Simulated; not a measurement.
**Magnetic state of CrSbO4 from several starts**

Does CrSbO4 prefer parallel or opposed moments?

Calculated with an electronic-structure code; LDA with U = 3.5 eV on Cr d; plane-wave spin-polarised DFT, collinear, default PAW files, self-consistent single point.

### Step 1. Starting point

The structure is tetragonal, space group I-4m2 (No. 119). The conventional cell has a = 3.967 Å, b = 3.967 Å, c = 9.682 Å, α = 90.00°, β = 90.00°, γ = 90.00°. Nearest to Cr lie 6 O at 2.02 to 2.03 Å. Nearest to Sb lie 6 O at 1.98 to 2.02 Å. O has 1 Cr at 2.02 Å and 2 Sb at 2.02 Å nearest. Nearest to O lie 1 Sb at 1.98 Å and 2 Cr at 2.03 Å. Farther neighbours and most contacts between anions are not listed.

### Step 2. Run 1 (ferro +)

The first start has every moment pointing the same way.

Contents of input.yaml:

```yaml
crystal:
  lattice:
    - [-1.9835584961, 1.9835584961, 4.8412400884]
    - [1.9835584961, -1.9835584961, 4.8412400884]
    - [1.9835584961, 1.9835584961, -4.8412400884]
  atoms:
    - { symbol: Cr, position: [0.25, 0.75, 0.5], spin: 3.0 }
    - { symbol: Sb, position: [0.5, 0.5, 0.0] }
    - { symbol: O, position: [0.0417605, 0.5417605, 0.5] }
    - { symbol: O, position: [0.7046895, 0.7046895, 0.0] }
    - { symbol: O, position: [0.4582395, 0.9582395, 0.5] }
    - { symbol: O, position: [0.2953105, 0.2953105, 0.0] }
magnetization:
  spin_polarized: true
kpoints:
  mp_grid: { grid: [8, 8, 8] }
hamiltonian:
  xc: lda
  hubbard:
    sites: [{ species: Cr, l: d, u_eff: 3.5 }]
    projectors: ortho-atomic
scf:
  occupations: { method: fermi_dirac, width: 0.1 }
checkpoint:
  write: ground.run
  compress: false
  write_wavefunctions: false
  write_every: 100000
```

Started as:

```sh
dft run input.yaml --threads 4 --pin off --max-ram 8192MiB --backend cpu --events-out ev --progress --plain --runs-dir out
```

Then come: order 2, typed as antiferro q=(0,0,1/2) +−; start 3: antiferro q=(1/2,1/2,1/2) +−; run 4 (antiferro q=(0,1/2,0) +−); run 5 (ferro +); run 6 (antiferro q=(0,0,1/2) +−); the states side by side; do the couplings give these energies?. Settings of the main run: cutoff 420 eV, 8×8×8 k-mesh, Fermi-Dirac occupations, smearing width 0.1 eV, start orbitals atoms, PAW set soft 2.

What does the calculation give for the largest site moment in that state?

Of the runs that finished, the antiferromagnetic state from the start «antiferro q=(1/2,1/2,1/2) +−» lies lowest, with moments up to 2.49 μB, 0.13 meV a magnetic atom below the next, a ferromagnetic state. The two lowest states lie so close that the mesh, the functional or spin–orbit coupling could swap them. The moments on Cr change by no more than 2 % between the orders, so they keep their size.

```
lowest state found                : antiferromagnetic (started as antiferro q=(1/2,1/2,1/2) +−)
largest site moment in that state : 2.49 μB
net moment a cell in that state   : 0 μB
next state                        : ferromagnetic, 0.128 meV a magnetic atom higher
```

The couplings rank the orders as the self-consistent runs do; the largest miss is 0.493 meV, on an order at 18.9 meV. These are free energies at a smearing of 0.1 eV; extrapolated to zero width the step to the next state is 0.171 meV a magnetic atom.

Measured cost of this study's runs, whether or not they are used above (LDA+U, spin-polarised, CrSbO4, cutoff 420 eV), all on 4 threads of Arm Neoverse V1, shared host:

| run | atoms | k-mesh | runs | wall time |
| --- | --- | --- | --- | --- |
| SCF | 6 | 8×8×8 | 2 | 16 to 18 s each |
| SCF | 12 | 8×8×4 | 2 | 46 to 52 s each |
| SCF | 12 | 4×8×8 | 1 | 40 s |
| SCF | 12 | 8×4×8 | 1 | 69 s |
| SCF, exchange couplings and bands, from a saved state | 12 | 4×8×8 | 1 | 12 min |

Each time is that of one step. Some steps read the files of earlier runs, which need not all be listed here.

[Logs and program files are shortened in this print: banners, set-up blocks, solver, clock and traceback lines can be left out without a mark of their own.]

[Logs are printed without paths, hosts, clocks, repeated set-up lines and the standing remarks that a program may print on its own settings, such as how far it seeks lower states.]

[Hosts, paths, dates, database ids (printed as entryN), source tags and the programs' standing remarks are cut or masked in the printed files.]

[Where a cell is said to come from a database of computed structures, the database is the Materials Project.]
